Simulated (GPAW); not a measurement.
# B K-edge XANES of BP (P6_3mc)

How does the B K edge of BP (P6_3mc) move when the bonds are compressed or stretched?

Method: X-ray absorption from dipole matrix elements to empty bands, plane-wave PAW LDA, in GPAW 26.7.0.

## (1) Starting point

It takes space group P6_3mc (No. 186, hexagonal). The conventional cell has a = 3.188 Å, b = 3.188 Å, c = 5.290 Å, α = 90.00°, β = 90.00°, γ = 120.00°. Nearest to P lie 4 B at 1.96 to 1.98 Å. Nearest to B lie 4 P at 1.96 to 1.98 Å. Farther neighbours are not listed.

## (2) The field without a hole

The ground state comes first: it tells whether the system has a gap, which decides how the excited electron is treated.

Contents of scf.py:

```python
import numpy as np
from ase import Atoms
from ase.parallel import parprint, paropen
from gpaw import GPAW, PW, FermiDirac, Mixer, MixerDif, setup_paths
from gpaw.test import gen
setup_paths.insert(0, '.')
gen('B', name='nch1s', xcname='LDA', corehole=(1, 0, 0), write_xml=True)
from gpaw.mpi import world
world.barrier()

atoms = Atoms('P2B2',
    cell=[[3.18831564, 0, 0],
     [-1.59415782, 2.76116234, 0],
     [0, 0, 5.29007353]],
    scaled_positions=[[0.33333333, 0.66666667, 0.37459266],
     [0.66666667, 0.33333333, 0.87459266],
     [0.33333333, 0.66666667, 0.00040734],
     [0.66666667, 0.33333333, 0.50040734]],
    pbc=True)
atoms.calc = calc = GPAW(legacy_gpaw=True, mode=PW(430, force_complex_dtype=True), xc='LDA', setups={2: 'nch1s'},
    kpts={'size': (9, 9, 5), 'gamma': True}, occupations=FermiDirac(0.05),
    charge=0, mixer=Mixer(0.1, 5, 50), maxiter=150,
    convergence={'density': 0.0001, 'eigenstates': 1e-6}, txt='scf.txt')
energy = atoms.get_potential_energy() + calc.get_reference_energy()
ef = calc.get_fermi_level()
out = dict(energy=energy, fermi=ef, forces=atoms.get_forces().tolist())
parprint(f'all-electron energy {energy:.4f} eV, Fermi level {ef:.4f} eV')
ev = np.array([[calc.get_eigenvalues(k, s) for k in range(len(calc.get_ibz_k_points()))] for s in range(calc.get_number_of_spins())])
out['homo'], out['lumo'], out['counts'] = ev[ev < ef].max(), ev[ev > ef].min(), sorted(set((ev < ef).sum((0, 2)).tolist()))
out['filled'] = (ev[:, 0] < ef).sum(1).tolist()
import json
with paropen('out.json', 'w') as f:
    json.dump(out, f)
```

Run with:

```bash
$ OMP_NUM_THREADS=1 mpirun -n 4 gpaw python scf.py
```

Numbers of over 12 decimals in the logs are rounded to 6 here.

Log:

```text
Input parameters:
  convergence: {density: 0.0001,
                eigenstates: 1e-06}
  kpts: {gamma: True,
         size: (9, 9, 5)}
  maxiter: 150
  mixer: {backend: pulay,
          beta: 0.1,
          method: separate,
          nmaxold: 5,
          weight: 50}
  mode: {ecut: 430.0,
         force_complex_dtype: True,
         name: pw}
  occupations: {fixmagmom: False,
                name: fermi-dirac,
                width: 0.05}
  setups: {2: nch1s}

Initialize ...

[... PAW data sets ...]

Reference energy: -19870.440186  # eV

Spin-paired calculation

[... convergence settings ...]
Symmetries present (total): 6
  [... symmetry matrices ...]

405 k-points: 9 x 9 x 5 Monkhorst-Pack grid
50 k-points in the irreducible part of the Brillouin zone
       k-points in crystal coordinates                weights
   0:     0.00000000    0.00000000    0.00000000          1/405
   1:     0.00000000    0.00000000    0.20000000          2/405
   2:     0.00000000    0.00000000    0.40000000          2/405
   3:     0.11111111    0.00000000   -0.40000000          6/405
   4:     0.11111111    0.00000000   -0.20000000          6/405
   5:     0.11111111    0.00000000    0.00000000          6/405
   6:     0.11111111    0.00000000    0.20000000          6/405
   7:     0.11111111    0.00000000    0.40000000          6/405
   8:     0.22222222   -0.11111111    0.00000000          6/405
   9:     0.22222222   -0.11111111    0.20000000         12/405
          ...
  49:     0.44444444    0.44444444    0.40000000         12/405

Wave functions: Plane wave expansion
  Cutoff energy: 430.000 eV
  Number of coefficients (min, max): 928, 966
  Pulay-stress correction: 0.000000 eV/Ang^3 (de/decut=0.000000)
  Using FFTW library
  Wavefunction extrapolation:
    Improved wavefunction reuse through dual PAW basis

Occupation numbers: Fermi-Dirac:
  width: 0.0500  # eV

Eigensolver
   Davidson(niter=2)

Densities:
  Coarse grid: 16*16*27 grid
  Fine grid: 32*32*54 grid
  Total Charge: 0.000000

Density mixing:
  Method: separate
  Backend: pulay
  Linear mixing parameter: 0.1
  old densities: 5
  Width of damping distribution: 1.1
  Damping of long wavelength oscillations: 50

[... Hamiltonian set-up ...]
Number of atoms: 4
Number of atomic orbitals: 16
Number of bands in calculation: 14
Number of valence electrons: 16
Bands to converge: occupied

... initialized

Initializing position-dependent things.

Density initialized from atomic densities
Creating initial wave functions:
  14 bands from LCAO basis set

           P

        P  B

        B

Atomic positions and initial magnetic moments

Positions:
   0 P     -0.000000    1.840775    1.981623    ( 0.0000,  0.0000,  0.0000)
   1 P      1.594158    0.920387    4.626659    ( 0.0000,  0.0000,  0.0000)
   2 B     -0.000000    1.840775    0.002155    ( 0.0000,  0.0000,  0.0000)
   3 B      1.594158    0.920387    2.647192    ( 0.0000,  0.0000,  0.0000)

Unit cell:
           periodic     x           y           z      points  spacing
  1. axis:    yes    3.188316    0.000000    0.000000    16     0.1726
  2. axis:    yes   -1.594158    2.761162    0.000000    16     0.1726
  3. axis:    yes    0.000000    0.000000    5.290074    27     0.1959

  Lengths:   3.188316   3.188316   5.290074
  Angles:   90.000000  90.000000 120.000000

Effective grid spacing dv^(1/3) = 0.1889

iter:   1   -30.084974
iter:   2   -29.622647   -1.55  -0.70
iter:   3   -28.709804   -1.02  -0.77
iter:   4   -28.671229   -2.94  -1.28
iter:   5   -28.668571   -2.21  -1.41
iter:   6   -28.673379c  -2.46  -1.69
iter:   7   -28.649169   -2.63  -1.68
iter:   8   -28.648968   -4.75  -2.67
iter:   9   -28.648968c  -6.14c -3.26
iter:  10   -28.648982c  -6.14c -3.35
iter:  11   -28.648962c  -5.82  -3.23
iter:  12   -28.648962c  -7.08c -4.15c

Converged after 12 iterations.

Dipole moment: (-0.000002, 0.000001, 3.983768) |e|*Ang

Energy contributions relative to reference atoms: (reference = -19870.440186)

Kinetic:        +27.657413
Potential:      -23.890576
External:        +0.000000
XC:             -32.361228
Entropy (-ST):   -0.000001
Local:           -0.054570
SIC:             +0.000000
--------------------------
Free energy:    -28.648963
Extrapolated:   -28.648962

Showing only first 2 kpts
 Kpt  Band  Eigenvalues  Occupancy
  0     6      8.34937    1.99977
  0     7      8.34937    1.99977
  0     8     11.06845    0.00000
  0     9     11.06845    0.00000

  1     6      8.02846    2.00000
  1     7      8.02846    2.00000
  1     8     11.37346    0.00000
  1     9     11.37346    0.00000

Fermi level: 8.80317

Gap: 0.908 eV
Transition (v -> c):
  (s=0, k=0, n=7, [0.00, 0.00, 0.00]) -> (s=0, k=26, n=8, [0.33, 0.33, 0.00])
Direct/indirect transitions are different
Direct gap: 2.719 eV
Transition at: (s=0, k=0, n=7, [0.00, 0.00, 0.00])

Forces in eV/Ang:
  0 P     0.00000    0.00000    0.00766
  1 P     0.00000   -0.00000    0.00767
  2 B     0.00000    0.00000   -0.00760
  3 B     0.00000   -0.00000   -0.00760
Scalar-relativistic atomic LDA calculation for B (Boron, Z=5)
Core hole in 1s state (1s occupation: 2.0)
300 radial gridpoints.
|------------------------------------------------|
|------------------------------------------------|
[... the atom generator's iteration count ...]

Energy contributions:
-------------------------
Kinetic:      +24.180604
XC:            -3.523894
Potential:    -45.007336
-------------------------
Total:        -24.350626

state      eigenvalue         ekin         rmax
-----------------------------------------------
1s^2.0 :    -6.565858    10.670813        0.212
2s^2.0 :    -0.344821     1.048488        1.518
2p^1.0 :    -0.136481     0.742001        1.561
-----------------------------------------------
(units: Bohr and Hartree)

Generating PAW setup
Kinetic energy of the core from tauc = 21.348427
Cutoffs:
rc(s)=1.200
rc(p)=1.200
rc(d)=1.200
rc(vbar)=1.080
rc(comp)=1.200
rc(nct)=1.200

Kinetic energy of the core states: 21.341627
Charge: 0.0
Core electrons: 2.0
Valence electrons: 3.0
Pseudo-core charge: 0.117059
Shape function alpha=6.944
Pseudo-electron charge 3.110279
state    eigenvalue         norm
--------------------------------
2s(2) :    -0.344821     1.005361
*s    :     0.655179
2p(1) :    -0.136481     0.982498
*p    :     0.863519
*d    :     0.000000
--------------------------------

Diagonalizing with gridspacing h=0.050

state   all-electron     PAW
-------------------------------
2s:      -0.344821    -0.345234
2p:      -0.136481    -0.136840
*d:                    0.041809
*f:                    0.072211
-------------------------------
all-electron energy -19899.0891 eV, Fermi level 8.8032 eV
```

The job ended after 4.9 s (4 MPI ranks of AMD EPYC 9R14 (Zen 4), shared host; peak memory 0.17 GiB; 18 s of CPU time).

The mesh shows a gap of 0.91 eV, so the hole is first treated in a charged cell, without the excited electron.

## (3) Supercell without a hole, the energy reference

The photon energy needs a difference of total energies, so the cell and mesh of the coming hole run are first run without a hole.

scf.py, as its differences from that of step 2:

```diff
@@ -10,13 +10,21 @@
 
-atoms = Atoms('P2B2',
-    cell=[[3.18831564, 0, 0],
-     [-1.59415782, 2.76116234, 0],
-     [0, 0, 5.29007353]],
-    scaled_positions=[[0.33333333, 0.66666667, 0.37459266],
-     [0.66666667, 0.33333333, 0.87459266],
-     [0.33333333, 0.66666667, 0.00040734],
-     [0.66666667, 0.33333333, 0.50040734]],
+atoms = Atoms('P6B6',
+    cell=[[4.78247345, 2.76116234, 0],
+     [4.78247345, -2.76116234, 0],
+     [-3.18831564, 0, -5.29007353]],
+    scaled_positions=[[0.20846911, 0.54180245, 0.62540734],
+     [0.54180245, 0.87513578, 0.62540734],
+     [0.87513578, 0.20846911, 0.62540734],
+     [0.04180245, 0.70846911, 0.12540734],
+     [0.37513578, 0.04180245, 0.12540734],
+     [0.70846911, 0.37513578, 0.12540734],
+     [0.33319755, 0.66653089, 0.99959266],
+     [0.66653089, 0.99986422, 0.99959266],
+     [0.99986422, 0.33319755, 0.99959266],
+     [0.16653089, 0.83319755, 0.49959266],
+     [0.49986422, 0.16653089, 0.49959266],
+     [0.83319755, 0.49986422, 0.49959266]],
     pbc=True)
-atoms.calc = calc = GPAW(legacy_gpaw=True, mode=PW(430, force_complex_dtype=True), xc='LDA', setups={2: 'nch1s'},
-    kpts={'size': (9, 9, 5), 'gamma': True}, occupations=FermiDirac(0.05),
+atoms.calc = calc = GPAW(legacy_gpaw=True, mode=PW(430, force_complex_dtype=True), xc='LDA', setups={6: 'nch1s'},
+    kpts={'size': (4, 4, 4), 'gamma': True}, occupations=FermiDirac(0.02),
     charge=0, mixer=Mixer(0.1, 5, 50), maxiter=150,
```

Log:

```text
Input parameters:
  convergence: {density: 0.0001,
                eigenstates: 1e-06}
  kpts: {gamma: True,
         size: (4, 4, 4)}
  maxiter: 150
  mixer: {backend: pulay,
          beta: 0.1,
          method: separate,
          nmaxold: 5,
          weight: 50}
  mode: {ecut: 430.0,
         force_complex_dtype: True,
         name: pw}
  occupations: {fixmagmom: False,
                name: fermi-dirac,
[...]
--------------------------------
2s(2) :    -0.344821     1.005361
*s    :     0.655179
2p(1) :    -0.136481     0.982498
*p    :     0.863519
*d    :     0.000000
--------------------------------

Diagonalizing with gridspacing h=0.050

state   all-electron     PAW
-------------------------------
2s:      -0.344821    -0.345234
2p:      -0.136481    -0.136840
*d:                    0.041809
*f:                    0.072211
-------------------------------
all-electron energy -59697.2697 eV, Fermi level 8.9569 eV
[key lines of the parts left out:]
Converged after 16 iterations.
Dipole moment: (3.658529, -0.000001, 11.951806) |e|*Ang
Free energy:    -85.949147
Fermi level: 8.95691
```

Wall time 18 s (4 MPI ranks); peak memory 0.24 GiB; 70 s of CPU time.

Reference energy: -59697.270 eV with the cores included.

(Continued in part 2 of 4.)

[Banner, clock and machine lines of the logs are left out without a mark of their own.]

[Logs are printed without paths, hosts, clocks, repeated set-up lines and the standing remarks that a program may print on its own settings, such as how far it seeks lower states.]

[Hosts, paths, dates, database ids (printed as entryN), source tags and the programs' standing remarks are cut or masked in the printed files.]

[Lists of maxima count a maximum above −3 eV only where it reaches 4 % of the highest in the window and stands out from its surroundings by 2 % of it (1.5 % where it reaches 55 %); shoulders and weaker maxima are passed over, and of the rest the first, up to two pre-edge ones and the few strongest are named.]
